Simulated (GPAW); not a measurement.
# CuI (Marshite): what the settings do to the optical spectrum

Settings are changed, step by step, from a base run on CuI (Marshite). The cell comes from an older database entry, whose edges can differ from later determinations, mostly by under a per cent.

Main program and level: GPAW 26.7.0; DFT, LDA, plane-wave PAW (GPAW data sets), scalar-relativistic, RPA, optical limit.

The database entry behind the starting cell differs from later determinations by our own check (about 0.15 % long (mineral sample)), so it need not match the best structure at ambient conditions.

## 1. Set-up

The structure is cubic, space group F-43m (No. 216). Conventional cell: a = 6.063 Å, b = 6.063 Å, c = 6.063 Å, α = 90.00°, β = 90.00°, γ = 90.00°. Nearest to I lie 4 Cu at 2.63 Å. Cu has 4 I at 2.63 Å nearest. Farther neighbours and most contacts between anions are not listed.

Structure file:

```cif
data_structure
_symmetry_space_group_name_H-M 'P 1'
_symmetry_Int_Tables_number 1
_cell_length_a 4.2872
_cell_length_b 4.2872
_cell_length_c 4.2872
_cell_angle_alpha 60.000
_cell_angle_beta 60.000
_cell_angle_gamma 60.000
_cell_volume 55.72
loop_
_atom_site_label
_atom_site_type_symbol
_atom_site_fract_x
_atom_site_fract_y
_atom_site_fract_z
_atom_site_occupancy
I1 I 0.00000 0.00000 0.00000 1
Cu2 Cu 0.75000 0.75000 0.75000 1
```

## 2. Ground state

The self-consistent density comes first; it also tells whether there is a gap, which decides the occupations and the need for a Drude term.

This step: DFT, LDA, plane-wave PAW (GPAW data sets), scalar-relativistic, ground state (GPAW 26.7.0).

gs.py

```python
from ase import Atoms
from ase.dft.bandgap import bandgap
from gpaw import GPAW, PW, FermiDirac

atoms = Atoms(['I', 'Cu'],
              cell=[[0.00000000, 3.03150000, 3.03150000],
                    [3.03150000, 0.00000000, 3.03150000],
                    [3.03150000, 3.03150000, 0.00000000]],
              scaled_positions=[[0.00000000, 0.00000000, 0.00000000],
                                [0.75000000, 0.75000000, 0.75000000]],
              pbc=[True, True, True])
atoms.calc = GPAW(mode=PW(450), xc='LDA', kpts={'size': (6, 6, 6), 'gamma': True},
                  occupations=FermiDirac(0.05), maxiter=150, txt='gs.txt')
print('energy (eV)', atoms.get_potential_energy())
print('Fermi level (eV)', atoms.calc.get_fermi_level())
print('valence electrons', atoms.calc.get_number_of_electrons())
print('gap (eV)', bandgap(atoms.calc, output=None)[0])
print('direct gap (eV)', bandgap(atoms.calc, direct=True, output=None)[0])
atoms.calc.write('gs.gpw')
```

The run is started by

```
OMP_NUM_THREADS=1 python gs.py
```

Numbers of over 12 decimals in the logs are rounded to 6 here.

The log of the run:

```text
__  _  _
 | _ |_)|_||  |
 |__||  | ||/\| - 26.7.0

Versions:
  Python: 3.12.14
  ASE:    3.29.0
  Numpy:  2.5.5
  Scipy:  1.18.1
  Libxc:  7.0.0

Input parameters:
  mode=PW(ecut=450.000000),
  kpts=MonkhorstPack(size=(6, 6, 6), gamma=True),
  maxiter=150,
  occupations=Occupations(name='fermi-dirac', width=0.05, fixmagmom=False),
  xc=XC(name='LDA')

Diagonalizing LCAO Hamiltonian
Converting LCAO to pw mode

[...]
|          1 |         0.452 |     2.000 |
|          2 |         0.452 |     2.000 |
[...]
|         11 |         8.973 |     0.000 |
|         12 |         8.973 |     0.000 |

Gap: 0.954 eV
Transition (v -> c):
  (s=0, k=0, n=8, [0.00, 0.00, 0.00]) -> (s=0, k=0, n=9, [0.00, 0.00, 0.00])
No difference between direct/indirect transitions

--- standard output ---
energy (eV) -6.772137
Fermi level (eV) 4.597252
valence electrons 18.0
gap (eV) 0.954433
direct gap (eV) 0.954433
[key lines of the parts left out:]
Converged in 9 steps
Free energy:      -6.772138
dipole moment: (-27.689732, -27.689732, -27.689732)  # |e|*Ang
```

The job ended after 4.8 s (1 thread of Arm Neoverse V2, shared host; peak memory 0.13 GiB).

This step gave:

```
energy                 : -6.772 eV
Fermi energy           : 4.597 eV
gap on the k-mesh      : 0.9544 eV
direct gap on the mesh : 0.9544 eV
electrons              : 18
```

There is a gap, 0.95 eV on this mesh (points off the mesh can give less), so no carriers' term is needed.

## 3. Bands for the response

At the fixed density, many empty bands are solved on the mesh of the response, since the spectrum sums over them.

This step: DFT, LDA, plane-wave PAW (GPAW data sets), scalar-relativistic, bands at fixed density (GPAW 26.7.0).

nscf.py

```python
from ase.dft.bandgap import bandgap
from gpaw import GPAW, FermiDirac

calc = GPAW('gs.gpw').fixed_density(kpts={'size': (16, 16, 16), 'gamma': True}, nbands=43, convergence={'bands': 37},
                                    occupations=FermiDirac(0.001), txt='nscf.txt')
print('gap (eV)', bandgap(calc, output=None)[0])
print('direct gap (eV)', bandgap(calc, direct=True, output=None)[0])
print('top band over the Fermi level (eV)', min(calc.get_eigenvalues(kpt=k)[36] for k in range(len(calc.get_ibz_k_points()))) - calc.get_fermi_level())
calc.write('full.gpw', mode='all')
```

The run is started by

```
OMP_NUM_THREADS=1 python nscf.py
```

The log of the run:

```text
Diagonalizing LCAO Hamiltonian
Converting LCAO to pw mode
convergence criteria:
- Maximum integral of absolute [eigenst]ate change: 4e-08 eV^2 / valence electron
maximum number of iterations: 150

SCF iterations
|iter     |      energy | eigst |  dens |
|iter:   1||             | +3.55 |       |
|iter:   2||             | +2.15 |       |
|iter:   3||             | +1.30 |       |
[...]
|iter:  17||             | -6.75 |       |
|iter:  18||             | -7.18 |       |
|iter:  19||             | -7.57c|       |
SCF steps: 19
  __  _  _
 | _ |_)|_||  |
 |__||  | ||/\| - 26.7.0

Versions:
  Python: 3.12.14
  ASE:    3.29.0
  Numpy:  2.5.5
  Scipy:  1.18.1
  Libxc:  7.0.0

Input parameters:
  mode=PW(ecut=450.000000),
  convergence={'bands': 37},
  gpts=array([21, 21, 21]),
  kpts=MonkhorstPack(size=(16, 16, 16), gamma=True),
  maxiter=150,
  nbands=43,
  occupations=Occupations(name='fermi-dirac', width=0.001, fixmagmom=False),
  parallel={},
  xc=XC(name='LDA')

--- standard output ---
gap (eV) 0.954433
direct gap (eV) 0.954433
top band over the Fermi level (eV) 29.642743
```

Elapsed: 3.4 min, on 1 thread; peak memory 0.3 GiB.

## 4. Dielectric function, RPA

Local fields let the induced charge screen the field inside the cell, which as a rule lowers ε, most along directions where the density is uneven.

This step: DFT, LDA, plane-wave PAW (GPAW data sets), scalar-relativistic, RPA, optical limit (GPAW 26.7.0).

df.py

```python
from gpaw.response.df import DielectricFunction

df = DielectricFunction('full.gpw', frequencies={'type': 'nonlinear', 'domega0': 0.03, 'omega2': 8},
                        ecut=50,
                        eta=0.1,
                        nbands=37,
                        txt='df.txt')
for direction in ['x']:
    df.get_dielectric_function(xc='RPA', direction=direction, filename=f'df_{direction}.csv')
```

The run is started by

```
OMP_NUM_THREADS=1 python df.py
```

The log of the run:

```text
Using integrator: PointIntegrator
NonLinearFrequencyDescriptor(from 0.000 to 49.084 eV, 463 points)
Nonperiodic BCs:  [False False False]
Using integrator: PointIntegrator
NonLinearFrequencyDescriptor(from 0.000 to 49.084 eV, 463 points)
Nonperiodic BCs:  [False False False]

Calculating chi0 body with:
    Ground state adapter containing:
    Number of spins: 1
    Number of kpoints: 4096
    Number of irreducible kpoints: 145
    Number of completely occupied states: 9
    Number of partially occupied states: 9

    Linear response parametrization:
    q_c: [0.0, 0.0, 0.0]
[...]
Calculating chi0 optical extensions with:
    Ground state adapter containing:
    Number of spins: 1
    Number of kpoints: 4096
    Number of irreducible kpoints: 145
    Number of completely occupied states: 9
    Number of partially occupied states: 9

    Linear response parametrization:
    Number of frequency points: 463
    Planewave cutoff: 50.0
    Number of bands: 37
    Number of planewaves: 59
    Broadening (eta): 0.1
Integrating chi0 head and wings.

Symmetries of q_c:
    Direct symmetries (Uq -> q): 24
    Indirect symmetries (TUq -> q): 24
In total 48 allowed symmetries.

145 groups of equivalent kpoints. 96.4599609375% reduction.

Integral kind: spectral function wings
```

The job ended after 18 s (1 thread; peak memory 0.3 GiB).

Numbers from this step:

| Property | Result |
| --- | --- |
| electronic dielectric constant ε∞, mean over x, y and z (by symmetry where fewer were run) | 6.409 |

The Im ε, E ∥ x has structure finer than the step of the table below, so its rows give means over 1 eV, whole bins alone (the curve runs from 0 to 19.9 eV). Peaks (eV: height): 3.0: 4.86, 4.3: 8.63, 7.0: 8.49.

Sum at mesh points, not converged in k; values under the direct gap are tails of Lorentzian lines. The Im ε, E ∥ x by photon energy; means over each step:

photon energy (eV), Im ε, E ∥ x and a bar:
```
        1       0.57 #
        2       1.65 ######
        3       3.84 ################
        4       5.48 #######################
        5       4.54 ###################
        6       5.63 ########################
        7       6.90 ##############################
        8       3.22 #############
        9       2.82 ###########
       10       2.58 ##########
       11       1.45 #####
       12       1.11 ###
       13       0.97 ###
       14       0.77 ##
       15       0.68 #
       16       0.58 #
       17       0.53 #
       18       0.55 #
       19       0.39
```

## 5. Scissors of 0.5 eV

The gap is opened by hand; the transitions move up and the static response falls.

Changes to df.py since step 4:

```diff
@@ -6,2 +6,3 @@
                         nbands=37,
+                        eshift=0.5,
                         txt='df.txt')
```

The run is started by

```
OMP_NUM_THREADS=1 python df.py
```

The log of the run:

```text
Using integrator: PointIntegrator
NonLinearFrequencyDescriptor(from 0.000 to 49.084 eV, 463 points)
Nonperiodic BCs:  [False False False]
Using integrator: PointIntegrator
NonLinearFrequencyDescriptor(from 0.000 to 49.084 eV, 463 points)
Nonperiodic BCs:  [False False False]

Calculating chi0 body with:
    Ground state adapter containing:
    Number of spins: 1
    Number of kpoints: 4096
    Number of irreducible kpoints: 145
    Number of completely occupied states: 9
    Number of partially occupied states: 9

    Linear response parametrization:
    q_c: [0.0, 0.0, 0.0]
[...]
Calculating chi0 optical extensions with:
    Ground state adapter containing:
    Number of spins: 1
    Number of kpoints: 4096
    Number of irreducible kpoints: 145
    Number of completely occupied states: 9
    Number of partially occupied states: 9

    Linear response parametrization:
    Number of frequency points: 463
    Planewave cutoff: 50.0
    Number of bands: 37
    Number of planewaves: 59
    Broadening (eta): 0.1
Integrating chi0 head and wings.

Symmetries of q_c:
    Direct symmetries (Uq -> q): 24
    Indirect symmetries (TUq -> q): 24
In total 48 allowed symmetries.

145 groups of equivalent kpoints. 96.4599609375% reduction.

Integral kind: spectral function wings
```

The job ended after 18 s (1 thread; peak memory 0.3 GiB).

Read-outs, printed or worked out from the files:

```
electronic dielectric constant ε∞, mean over x, y and z (by symmetry where fewer were run) : 5.827
main peak of Im epsilon, first axis                                                        : 4.812 eV
```

The Im ε has structure finer than the step of the table below, so its rows give means over 1 eV, whole bins alone (the curve runs from 0 to 19.9 eV). Peaks (eV: height): base run 3.0: 4.86, 4.3: 8.63, 7.0: 8.49; scissors of 0.5 eV 3.5: 4.83, 4.8: 8.64, 7.4: 8.51.

The runs together. Im ε against photon energy; means over each step:

| photon energy (eV) | base run | scissors of 0.5 eV |
| --- | --- | --- |
| 1 | 0.573 | 0.150 |
| 2 | 1.65 | 1.16 |
| 3 | 3.84 | 2.84 |
| 4 | 5.48 | 3.90 |
| 5 | 4.54 | 6.22 |
| 6 | 5.63 | 4.52 |
| 7 | 6.90 | 6.70 |
| 8 | 3.22 | 5.04 |
| 9 | 2.82 | 2.75 |
| 10 | 2.58 | 3.00 |
| 11 | 1.45 | 1.92 |
| 12 | 1.11 | 1.21 |
| 13 | 0.974 | 1.07 |
| 14 | 0.765 | 0.857 |
| 15 | 0.681 | 0.721 |
| 16 | 0.576 | 0.646 |
| 17 | 0.534 | 0.546 |
| 18 | 0.548 | 0.561 |
| 19 | 0.386 | 0.467 |

ε∞ goes from 6.41 to 5.83, at about the same cost with the bands' step included (this step alone took 18 s, against 18 s).

## 6. ALDA kernel

ALDA on top of RPA lets exchange and correlation respond too.

This step: DFT, LDA, plane-wave PAW (GPAW data sets), scalar-relativistic, linear-response TDDFT with the ALDA kernel, optical limit (GPAW 26.7.0).

df.py

```python
from gpaw.response.df import DielectricFunction

df = DielectricFunction('full.gpw', frequencies={'type': 'nonlinear', 'domega0': 0.03, 'omega2': 8},
                        ecut=50,
                        eta=0.1,
                        nbands=37,
                        txt='df.txt')
for direction in ['x']:
    df.get_dielectric_function(xc='ALDA', direction=direction, filename=f'df_{direction}.csv')
```

The run is started by

```
OMP_NUM_THREADS=1 python df.py
```

The log of the run:

```text
Using integrator: PointIntegrator
NonLinearFrequencyDescriptor(from 0.000 to 49.084 eV, 463 points)
Nonperiodic BCs:  [False False False]
Using integrator: PointIntegrator
NonLinearFrequencyDescriptor(from 0.000 to 49.084 eV, 463 points)
Nonperiodic BCs:  [False False False]

Calculating chi0 body with:
    Ground state adapter containing:
    Number of spins: 1
    Number of kpoints: 4096
    Number of irreducible kpoints: 145
    Number of completely occupied states: 9
    Number of partially occupied states: 9

    Linear response parametrization:
    q_c: [0.0, 0.0, 0.0]
[...]
Calculating chi0 optical extensions with:
    Ground state adapter containing:
    Number of spins: 1
    Number of kpoints: 4096
    Number of irreducible kpoints: 145
    Number of completely occupied states: 9
    Number of partially occupied states: 9

    Linear response parametrization:
    Number of frequency points: 463
    Planewave cutoff: 50.0
    Number of bands: 37
    Number of planewaves: 59
    Broadening (eta): 0.1
Integrating chi0 head and wings.

Symmetries of q_c:
    Direct symmetries (Uq -> q): 24
    Indirect symmetries (TUq -> q): 24
In total 48 allowed symmetries.

145 groups of equivalent kpoints. 96.4599609375% reduction.

Integral kind: spectral function wings
```

Wall time 19 s (1 thread); peak memory 0.59 GiB.

Numbers from this step:

* electronic dielectric constant ε∞, mean over x, y and z (by symmetry where fewer were run): 6.665

The Im ε has structure finer than the step of the table below, so its rows give means over 1 eV, whole bins alone (the curve runs from 0 to 19.9 eV). Peaks (eV: height): base run 3.0: 4.86, 4.3: 8.63, 7.0: 8.49; ALDA kernel 3.0: 5.12, 4.3: 8.95, 6.9: 9.17.

The runs together. Table of Im ε by photon energy; means over each step:

| photon energy (eV) | base run | ALDA kernel |
| --- | --- | --- |
| 1 | 0.573 | 0.593 |
| 2 | 1.65 | 1.75 |
| 3 | 3.84 | 4.05 |
| 4 | 5.48 | 5.69 |
| 5 | 4.54 | 4.68 |
| 6 | 5.63 | 6.50 |
| 7 | 6.90 | 7.30 |
| 8 | 3.22 | 3.14 |
| 9 | 2.82 | 2.96 |
| 10 | 2.58 | 2.53 |
| 11 | 1.45 | 1.40 |
| 12 | 1.11 | 1.10 |
| 13 | 0.974 | 0.960 |
| 14 | 0.765 | 0.768 |
| 15 | 0.681 | 0.697 |
| 16 | 0.576 | 0.567 |
| 17 | 0.534 | 0.539 |
| 18 | 0.548 | 0.530 |
| 19 | 0.386 | 0.373 |

ε∞ goes from 6.41 to 6.66, at about the same cost with the bands' step included (this step alone took 19 s, against 18 s).

## 7. Broadening, 0.02 eV

Only the lines' width or shape changes, not the transitions.

This step: DFT, LDA, plane-wave PAW (GPAW data sets), scalar-relativistic, RPA, optical limit (GPAW 26.7.0).

df.py

```python
from gpaw.response.df import DielectricFunction

df = DielectricFunction('full.gpw', frequencies={'type': 'nonlinear', 'domega0': 0.03, 'omega2': 8},
                        ecut=50,
                        eta=0.02,
                        nbands=37,
                        txt='df.txt')
for direction in ['x']:
    df.get_dielectric_function(xc='RPA', direction=direction, filename=f'df_{direction}.csv')
```

The run is started by

```
OMP_NUM_THREADS=1 python df.py
```

The log of the run:

```text
Using integrator: PointIntegrator
NonLinearFrequencyDescriptor(from 0.000 to 49.084 eV, 463 points)
Nonperiodic BCs:  [False False False]
Using integrator: PointIntegrator
NonLinearFrequencyDescriptor(from 0.000 to 49.084 eV, 463 points)
Nonperiodic BCs:  [False False False]

Calculating chi0 body with:
    Ground state adapter containing:
    Number of spins: 1
    Number of kpoints: 4096
    Number of irreducible kpoints: 145
    Number of completely occupied states: 9
    Number of partially occupied states: 9

    Linear response parametrization:
    q_c: [0.0, 0.0, 0.0]
[...]
Calculating chi0 optical extensions with:
    Ground state adapter containing:
    Number of spins: 1
    Number of kpoints: 4096
    Number of irreducible kpoints: 145
    Number of completely occupied states: 9
    Number of partially occupied states: 9

    Linear response parametrization:
    Number of frequency points: 463
    Planewave cutoff: 50.0
    Number of bands: 37
    Number of planewaves: 59
    Broadening (eta): 0.02
Integrating chi0 head and wings.

Symmetries of q_c:
    Direct symmetries (Uq -> q): 24
    Indirect symmetries (TUq -> q): 24
In total 48 allowed symmetries.

145 groups of equivalent kpoints. 96.4599609375% reduction.

Integral kind: spectral function wings
```

Wall time 18 s (1 thread); peak memory 0.3 GiB.

Read-outs, printed or worked out from the files:

- electronic dielectric constant ε∞, mean over x, y and z (by symmetry where fewer were run): 6.414

The Im ε has structure finer than the step of the table below, so its rows give means over 1 eV, whole bins alone (the curve runs from 0 to 19.9 eV). Peaks (eV: height): base run 3.0: 4.86, 4.3: 8.63, 7.0: 8.49; broadening, 0.02 eV 3.0: 6.88, 4.3: 12.3, 4.5: 10.1, 6.0: 7.57, 6.3: 7.13, 7.0: 10.4, 7.4: 7.17.

The runs together. Im ε against photon energy; means over each step:

| photon energy (eV) | base run | broadening, 0.02 eV |
| --- | --- | --- |
| 1 | 0.573 | 0.544 |
| 2 | 1.65 | 1.60 |
| 3 | 3.84 | 3.98 |
| 4 | 5.48 | 5.84 |
| 5 | 4.54 | 4.31 |
| 6 | 5.63 | 5.74 |
| 7 | 6.90 | 7.35 |
| 8 | 3.22 | 3.04 |
| 9 | 2.82 | 2.80 |
| 10 | 2.58 | 2.64 |
| 11 | 1.45 | 1.41 |
| 12 | 1.11 | 1.07 |
| 13 | 0.974 | 0.968 |
| 14 | 0.765 | 0.750 |
| 15 | 0.681 | 0.674 |
| 16 | 0.576 | 0.562 |
| 17 | 0.534 | 0.524 |
| 18 | 0.548 | 0.561 |
| 19 | 0.386 | 0.373 |

ε∞ stays at 6.41, at about the same cost with the bands' step included (this step alone took 18 s, against 18 s).

## 8. Runs side by side

Times include the step that made the bands; memory is that of the last step alone.

Times are for 1 thread of Arm Neoverse V2, shared host. The runs compared:

| no. | run | electronic dielectric constant ε∞, mean over x, y and z (by symmetry where fewer were run) | time | memory (GiB) |
| --- | --- | --- | --- | --- |
| 1 | dielectric function, RPA | 6.409 | 3.7 min | 0.3 |
| 2 | scissors of 0.5 eV | 5.827 | 3.7 min | 0.3 |
| 3 | ALDA kernel | 6.665 | 3.7 min | 0.59 |
| 4 | broadening, 0.02 eV | 6.414 | 3.7 min | 0.3 |

## 9. Summary of results

| Item | Value |
| --- | --- |
| electronic dielectric constant ε∞, mean over x, y and z (by symmetry where fewer were run) (RPA) | 6.41 |

In words: ε∞ moves most in “scissors of 0.5 eV” (-9 %) and “ALDA kernel” (+4 %). It changes by under 1 % in “broadening, 0.02 eV”. On the mesh the gap is 0.95 eV and the least direct gap 0.95 eV. Across the runs of step 8 the electronic dielectric constant ε∞, mean over x, y and z (by symmetry where fewer were run) runs from 5.83 (scissors of 0.5 eV) to 6.66 (ALDA kernel). In the base spectrum excitons and phonon-assisted transitions are missing; LDA gaps are as a rule too small, which pulls the onset down and ε∞ up. Spin-orbit coupling is left out although heavy atoms are present. In this version of GPAW the matrix elements of the optical limit are incomplete, which can lower ε − 1 by up to a tenth where first-row anions or d states rule, and shift it by more in d metals. In the base run the sum runs over mesh points 0.11 Å⁻¹ apart with no interpolation, so peaks are partly noise of the mesh; over so small a direct gap single mesh points weigh heavily, so ε∞, n and their changes from run to run can be far off. Besides steps told in other documents, this task had 2 runs with a known fault of program or setting; those not told in a step above aren't shown.

[Machine, clock and banner lines and Python warnings are left out of the logs.]

[Logs are printed without paths, hosts, clocks, repeated set-up lines and the standing remarks that a program may print on its own settings, such as how far it seeks lower states.]

[Hosts, paths, dates, database ids (printed as entryN), source tags and the programs' standing remarks are cut or masked in the printed files.]
